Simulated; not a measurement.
# CoO (model structure) sheet: optical absorption, part 2 of 2

Wanted: the polarisability per area and the absorbance of a CoO (model structure) sheet. The structure is a model built here, which may or may not match a known phase.

DFT, PBE+U, plane-wave PAW, default files, scalar-relativistic, independent-particle optical response without local fields.

So far: Set-up; Relaxation.

**3. Ground state and bands**

First the ground state: is it a metal or has it a gap?

This step: DFT, PBE+U, plane-wave PAW, default files, scalar-relativistic, ground state.

The cell differs from the one that the last finished run ended in (c 27.795 → 15.860 Å).

The input, input.yaml:

```yaml
crystal:
  lattice:
    - [3.942552813, 0.0, 0.0]
    - [0.0, 3.942552813, 0.0]
    - [0.0, 0.0, 15.86]
  atoms:
    - { symbol: Co, position: [0.5, 0.0, 0.5], spin: 2.0 }
    - { symbol: Co, position: [0.0, 0.5, 0.5], spin: 2.0 }
    - { symbol: O, position: [0.0, 0.0, 0.527109317] }
    - { symbol: O, position: [0.5, 0.5, 0.472890683] }
magnetization:
  spin_polarized: true
kpoints:
  mp_grid: { grid: [7, 7, 1] }
  band_path:
    path: [[0.5, 0.5, 0.0], [0.0, 0.0, 0.0], [0.0, 0.5, 0.0], [0.5, 0.5, 0.0]]
    npoints: 20
scf:
  occupations: { method: fermi_dirac, width: 0.05 }
  n_extra_bands: 10
hamiltonian:
  xc: pbe
  pseudopotentials: { kind: paw }
  hubbard: [{ species: Co, l: d, u_eff: 3.3 }]
output:
  forces: true
  stress: true
  populations: true
  write_bands: true
```

Started as:

```sh
$ dft run input.yaml --threads 4 --pin off --max-ram 8192MiB --backend cpu --events-out ev --progress --plain --runs-dir out
```

Numbers of over 12 decimals in the logs are rounded to 6 here.

Output:

```text
[...]
Crystal: 4 atoms, lattice volume = 246.523 Å³
Basis set: ecut = 420 eV, 4869 PW (Γ), exchange–correlation on 54×54×216 points (8 copies of the dense FFT grid, shifted against one another)
Bands: 33, of which v1, the nominal top of the filled ones, is band 23 counted from 1 (22 counted from 0)
Symmetry: 16 space group operations
[...]
k-points: 10 of 49
[...]
Starting moments: Σ|m| = 4 μB on 2 of 4 sites
[...]
SCF iter   1: F=—  HF=-11380.778445 eV  |F-HF|=—  |Δ(HF+E_count)|=         —  Δρ=5.79e-2 (↑5.79e-2 ↓4.97e-2)  dr2=9.49e0  dr2_m=4.70e0  M=6.000 μB ∫|m|=6.008 μB  β_m=1.00  ethr=3.10e-3  ⟨swp⟩=6.8  Hψ=3011  notcnv=0  defer=4
[...]
SCF iter  21: F=-11381.914091 eV  HF=-11381.914091 eV  |F-HF|=1.34e-9  |Δ(HF+E_count)|=   1.61e-8  Δρ=8.91e-7 (↑8.91e-7 ↓3.48e-7)  dr2=1.47e-9  dr2_m=6.07e-10  M=6.000 μB ∫|m|=6.041 μB  ethr=2.17e-10  ⟨swp⟩=13.9  Hψ=3119  notcnv=0
SCF 1 converged in 21 iterations: F = -11381.914091 eV  dr2 = 1.47e-9
[...]
Symmetry: 4 space group operations
k-points: 16 of 49 (time reversal used)
[...]
SCF iter   3: F=-11381.914091 eV  HF=-11381.914091 eV  |F-HF|=2.91e-9  |Δ(HF+E_count)|=   8.73e-8  Δρ=1.12e-6 (↑5.32e-7 ↓1.12e-6)  dr2=5.87e-9  dr2_m=4.09e-10  M=6.000 μB ∫|m|=6.041 μB  ethr=2.17e-10  ⟨swp⟩=1.2  Hψ=2249  notcnv=0
an SCF along what the orbitals of the run's state read of its open shells (or to have them read: on a GPU, or by another smearing), with 12 of the crystal's symmetry operations given up (16 k-points in place of 10), reached no lower state that the run goes on to. This is no proof of a minimum
k-points: 16 of 49
[...]
SCF iter   4: F=-11381.914091 eV  HF=-11381.914091 eV  |F-HF|=1.01e-9  |Δ(HF+E_count)|=   1.87e-8  Δρ=4.71e-7 (↑3.30e-7 ↓4.71e-7)  dr2=1.08e-9  dr2_m=2.28e-11  M=6.000 μB ∫|m|=6.041 μB  ethr=2.17e-10  ⟨swp⟩=1.0  Hψ=2240  notcnv=0
[...]
NSCF: frozen V_eff on 61 k-points
SCF converged after 21 iterations
Magnetization: 6.0000 μB (26.0000 up, 20.0000 down)
Absolute magnetization: 6.0368 μB (∫|ρ↑−ρ↓|, with the PAW one-centre terms)
[...]
Per-site moments (μB) at R_I (Å): [(2.519966, 0.832268), (2.519966, 0.832268), (0.224005, 0.832268), (0.224005, 0.832268)]
Free energy (F): -11381.914091 eV
[...]
Internal energy: -11381.914091 eV  (E = F + TS)
E sigma→0 (E₀):  -11381.914091 eV
Entropy (-TS):   -0.000000 eV (-0.000 meV/atom)
Fermi energy:    -1.299460 eV
[...]
--- Forces (eV/Å), atoms counted from 1 ---
  atom   1  Co     0.00000000     0.00000000     0.00000000
  atom   2  Co     0.00000000     0.00000000     0.00000000
  atom   3  O      0.00000000     0.00000000     0.00044028
  atom   4  O      0.00000000     0.00000000    -0.00044028
  max |Σ_I F_I| component: 4.16e-17 eV/Å
--- Stress (GPa, compression-positive) ---
        0.001768       0.000000       0.000000
        0.000000       0.001768       0.000000
        0.000000       0.000000       0.000369
  P = ⅓ Tr σ = 0.0013 GPa (0.013 kbar)
--- Band table (eV; the first three rows and the last of 20) ---
  k-point 0 ↑: bands = [... 19 lower, -6.0384, -5.8061, -4.8869, -3.9476, -3.9476, -3.9410, -3.8922, -0.2375, ... 6 higher]
  k-point 1 ↑: bands = [... 19 lower, -6.1694, -5.7153, -4.6859, -3.9956, -3.9037, -3.8279, -3.6334, 0.1827, ... 6 higher]
  k-point 2 ↑: bands = [... 19 lower, -6.0775, -5.4915, -4.3037, -4.1279, -3.8246, -3.6508, -3.2783, 1.1741, ... 6 higher]
  k-point 9 ↓: bands = [... 19 lower, -2.9946, -0.0078, 0.0482, 0.0666, 0.0703, 1.5440, 1.5752, 4.2504, ... 6 higher]
Occupation matrices written to <dir>
--- Löwdin populations: 4 sites ---
  site symbol       q [e]    m [muB]
     0     Co     15.7966     2.6813
     1     Co     15.7966     2.6813
     2      O      7.0677     0.3052
     3      O      7.0677     0.3052
  spilling = 0.005903 (of n_electrons = 46.000000)
```

The job ended after 22 s (4 threads of Intel Xeon Platinum 8488C (Sapphire Rapids), shared host; peak memory 1.1 GiB).

In the SCF lines HF is the Harris–Foulkes energy and dr2 the Hartree energy of the density residual, in eV; the loop may stop once dr2 is under the threshold and the program's other checks hold. Hψ counts applications of the Hamiltonian.

Numbers from this step:

- free energy: -11381.9141 eV
- Fermi energy: -1.299 eV
- gap by band count: 1.619 eV
- magnetization: 6.000 μB
- absolute magnetization: 6.037 μB
- site moments: 2.520, 2.520, 0.2240, 0.2240 μB
- electrons: 46
- symmetry operations: 16
- gap on the path: 1.603 eV

There is a gap, 1.60 eV on the path, so no carriers' term is needed.

Both spins together. The electronic bands at the labelled points (eV, zero at the Fermi level; v1 is the highest filled band, c1 the lowest empty one):

```csv
point,v4,v3,v2,v1,c1,c2,c3,c4
M,-1.69,-1.69,-0.81,-0.81,1.37,1.37,1.38,1.38
halfway,-2.15,-1.74,-1.43,-1.31,0.86,1.20,1.25,1.36
Γ,-2.64,-2.59,-1.91,-1.77,1.06,1.21,1.26,1.26
halfway,-2.40,-2.05,-2.04,-1.80,0.95,1.28,1.34,1.37
X,-2.00,-2.00,-1.97,-1.97,1.29,1.29,1.40,1.40
halfway,-1.87,-1.87,-1.06,-1.06,1.15,1.15,1.39,1.39
M,-1.69,-1.69,-0.81,-0.81,1.37,1.37,1.38,1.38
```

**4. Spectrum**

The spectrum is a sum over vertical transitions between filled and empty bands at the fixed density, so many empty bands are needed.

This step: DFT, PBE+U, plane-wave PAW, default files, scalar-relativistic, independent-particle optical response without local fields.

input.yaml, the sections that differ from step 3:

```yaml
kpoints:
  mp_grid: { grid: [7, 7, 1] }
scf:
  occupations: { method: gaussian, width: 0.02 }
output:
  optics:
    e_range: [0, 20]
    de: 0.05
    sigma: 0.1
    nscf_kmesh: { grid: [12, 12, 1] }
    bands: { spectra_wanted_up_to: 20 }
# crystal, magnetization, hamiltonian: as in step 3
```

Output:

```text
[...]
Crystal: 4 atoms, lattice volume = 246.523 Å³
Basis set: ecut = 420 eV, 4869 PW (Γ)
Bands: 30, of which v1, the nominal top of the filled ones, is band 23 counted from 1 (22 counted from 0)
Symmetry: 16 space group operations
[...]
k-points: 10 of 49
[...]
Starting moments: Σ|m| = 4 μB on 2 of 4 sites
[...]
SCF iter   1: F=—  HF=-11380.727606 eV  |F-HF|=—  |Δ(HF+E_count)|=         —  Δρ=5.78e-2 (↑5.78e-2 ↓4.96e-2)  dr2=9.46e0  dr2_m=4.70e0  M=6.000 μB ∫|m|=6.008 μB  β_m=1.00  ethr=3.10e-3  ⟨swp⟩=7.2  Hψ=2775  notcnv=0
[...]
SCF iter  22: F=-11381.913994 eV  HF=-11381.913994 eV  |F-HF|=3.64e-12  |Δ(HF+E_count)|=  2.18e-11  Δρ=3.02e-8 (↑2.74e-8 ↓3.02e-8)  dr2=4.81e-12  dr2_m=3.60e-13  M=6.000 μB ∫|m|=6.041 μB  ethr=1.00e-12  ⟨swp⟩=6.3  Hψ=2508  notcnv=0
SCF 1 converged in 22 iterations: F = -11381.913994 eV  dr2 = 4.81e-12
[...]
Symmetry: 4 space group operations
k-points: 16 of 49 (time reversal used)
[...]
SCF iter   3: F=-11381.913994 eV  HF=-11381.913994 eV  |F-HF|=5.24e-10  |Δ(HF+E_count)|=  1.60e-10  Δρ=6.60e-7 (↑3.39e-7 ↓6.60e-7)  dr2=1.73e-9  dr2_m=1.57e-10  M=6.000 μB ∫|m|=6.041 μB  ethr=2.17e-10  ⟨swp⟩=1.1  Hψ=2057  notcnv=0
[...]
k-points: 16 of 49
[...]
SCF iter   4: F=-11381.913994 eV  HF=-11381.913994 eV  |F-HF|=7.15e-10  |Δ(HF+E_count)|=   1.70e-8  Δρ=4.00e-7 (↑3.00e-7 ↓4.00e-7)  dr2=7.94e-10  dr2_m=1.78e-11  M=6.000 μB ∫|m|=6.041 μB  ethr=2.17e-10  ⟨swp⟩=1.0  Hψ=2048  notcnv=0
[...]
output.optics: what the bands over the 102 summed would add to eps1, eps2 and the energy-loss function is held between a lower and an upper bound (7 Lanczos steps). eps1, eps2 and their loss function (loss_summed_bands) are given on every row as the summed bands alone make them. Along an axis, on a row where the two bounds hold the loss function to about 1 % of the greater of itself and 0.5 % of |1/eps|, its cell (loss_completed) is given, with the completed eps1 and eps2 that it is formed of (a cell that is left empty reads nan in the table and null in the record). The two bounds hold it so along every axis on all 401 rows up to 20.000 eV. [rest of the remark cut]
SCF converged after 22 iterations
Magnetization: 6.0000 μB (26.0000 up, 20.0000 down)
Absolute magnetization: 6.0368 μB (∫|ρ↑−ρ↓|, with the PAW one-centre terms)
[...]
Per-site moments (μB) at R_I (Å): [(2.519966, 0.832268), (2.519966, 0.832268), (0.224005, 0.832268), (0.224005, 0.832268)]
Free energy (F): -11381.913994 eV
[...]
Internal energy: -11381.913994 eV  (E = F + TS)
E sigma→0 (E₀):  -11381.913994 eV
Fermi energy:    -1.296782 eV
[...]
--- Band table (eV; the first three rows and the last of 20) ---
  k-point 0 ↑: bands = [... 19 lower, -6.0384, -5.8062, -4.8869, -3.9477, -3.9477, -3.9410, -3.8922, -0.2373, ... 3 higher]
  k-point 1 ↑: bands = [... 19 lower, -6.1694, -5.7154, -4.6859, -3.9956, -3.9037, -3.8279, -3.6334, 0.1829, ... 3 higher]
  k-point 2 ↑: bands = [... 19 lower, -6.0775, -5.4915, -4.3037, -4.1279, -3.8246, -3.6508, -3.2783, 1.1744, ... 3 higher]
  k-point 9 ↓: bands = [... 19 lower, -2.9946, -0.0078, 0.0481, 0.0666, 0.0703, 1.5440, 1.5752, 4.2507, ... 3 higher]
Occupation matrices written to <dir>
```

Run time: 59 s. Hardware: 4 threads; peak memory 1.9 GiB; 3.8 min of CPU time.

Numbers from this step:

| Item | Value |
| --- | --- |
| static polarisability along x | 1.247 Å |
| onset (0.5 % absorbance, or the direct gap if higher) | 2.604 eV |
| strongest absorbance peak | 7.596 eV |
| peak absorbance | 8.390 % |
| least direct gap on the mesh | 2.596 eV |
| bands summed | 102 |
| spectra valid up to | 28.23 eV |
| program's estimate of the k-sum error in Im epsilon | 0.09 % |
| electrons in the f-sum | 16.77 |

The absorbance of the free sheet, E ∥ x or y has structure finer than the step of the table below, so its rows give means over 0.5 eV, whole bins alone (the curve runs from 0 to 20 eV). Peaks (eV: height): 3.05: 4.94, 4.55: 5.02, 5.35: 4.84, 6.45: 4.67, 7.60: 8.39, 10.90: 4.21, 12.00: 6.95.

Absorbance of the free sheet, E ∥ x or y against photon energy; means over each step:

```csv
photon energy (eV),"absorbance of the free sheet, E ∥ x or y (%)"
2.0,0
2.5,0.416
3.0,3.28
3.5,1.28
4.0,3.14
4.5,4.25
5.0,4.39
5.5,4.40
6.0,3.39
6.5,3.90
7.0,3.36
7.5,6.23
8.0,5.35
8.5,3.79
9.0,3.43
9.5,3.20
10.0,3.11
10.5,3.47
11.0,3.89
11.5,3.20
12.0,5.40
12.5,4.32
13.0,4.12
13.5,4.12
14.0,3.45
14.5,3.22
15.0,3.77
15.5,3.62
16.0,3.68
16.5,3.86
17.0,3.93
17.5,3.76
18.0,3.87
18.5,3.34
19.0,3.13
19.5,3.09
```

The Im polarisability per area, E ∥ x or y has structure finer than the step of the table below, so its rows give means over 0.5 eV, whole bins alone (the curve runs from 0 to 20 eV). Peaks (eV: height): 3.05: 2.68, 4.55: 1.83, 6.45: 1.19, 7.60: 1.90, 11.95: 0.981.

Im polarisability per area, E ∥ x or y against photon energy; means over each step:

```csv
photon energy (eV),"Im polarisability per area, E ∥ x or y (Å)"
2.0,0
2.5,0.247
3.0,1.77
3.5,0.586
4.0,1.27
4.5,1.55
5.0,1.45
5.5,1.32
6.0,0.922
6.5,0.982
7.0,0.779
7.5,1.39
8.0,1.11
8.5,0.730
9.0,0.620
9.5,0.546
10.0,0.504
10.5,0.538
11.0,0.579
11.5,0.451
12.0,0.750
12.5,0.567
13.0,0.519
13.5,0.501
14.0,0.402
14.5,0.360
15.0,0.411
15.5,0.381
16.0,0.375
16.5,0.383
17.0,0.378
17.5,0.351
18.0,0.352
18.5,0.293
19.0,0.267
19.5,0.257
```

The Re polarisability per area, E ∥ x or y by photon energy:

photon energy (eV), Re polarisability per area, E ∥ x or y (Å) and a bar from the least value:
```
      0.0       1.25 ##################
      0.5       1.26 ##################
      1.0       1.31 ##################
      1.5       1.40 ###################
      2.0       1.58 #####################
      2.5       2.19 #############################
      3.0       2.32 ##############################
      3.5       1.01 ###############
      4.0       1.41 ###################
      4.5       1.22 #################
      5.0       0.36 #######
      5.5       0.15 #####
      6.0       0.07 ####
      6.5       0.18 #####
      7.0       0.40 ########
      7.5       0.72 ###########
      8.0      -0.10 ##
      8.5      -0.26 
      9.0      -0.14 #
      9.5      -0.07 ##
     10.0      -0.04 ###
     10.5       0.08 ####
     11.0      -0.04 ###
     11.5       0.05 ####
     12.0      -0.06 ##
     12.5      -0.15 #
     13.0      -0.12 ##
     13.5      -0.14 #
     14.0      -0.18 #
     14.5      -0.09 ##
     15.0      -0.10 ##
     15.5      -0.12 ##
     16.0      -0.08 ##
     16.5      -0.12 ##
     17.0      -0.12 ##
     17.5      -0.13 ##
     18.0      -0.17 #
     18.5      -0.17 #
     19.0      -0.17 #
     19.5      -0.18 #
     20.0      -0.18 #
```

**5. Results**

```
gap on the path                                       : 1.60 eV
static polarisability along x                         : 1.25 Å
onset (0.5 % absorbance, or the direct gap if higher) : 2.60 eV
strongest absorbance peak                             : 7.60 eV
peak absorbance                                       : 8.39 %
```

In words: At this level (PBE+U, independent particles) the CoO sheet has a static in-plane polarisability of 1.25 Å and absorbs 0.0 % of green light at normal incidence. In the base run the highest peak of the absorbance is 8.4 % of normally incident light, at 7.60 eV (E ∥ x, up to 20 eV). Excitons and phonon-assisted transitions are missing, and so are local fields. In the base run ε includes the program's bounded estimate of what the bands above those summed add. The magnetic state comes from one start and need not be the lowest. In the base run the cell is 15.9 Å high, and the in-plane polarisability is (ε − 1) times that height over 4π; a run in another cell uses its own height.

[Logs are printed without paths, hosts, clocks, repeated set-up lines and the standing remarks that a program may print on its own settings, such as how far it seeks lower states.]

[Hosts, paths, dates, database ids (printed as entryN), source tags and the programs' standing remarks are cut or masked in the printed files.]
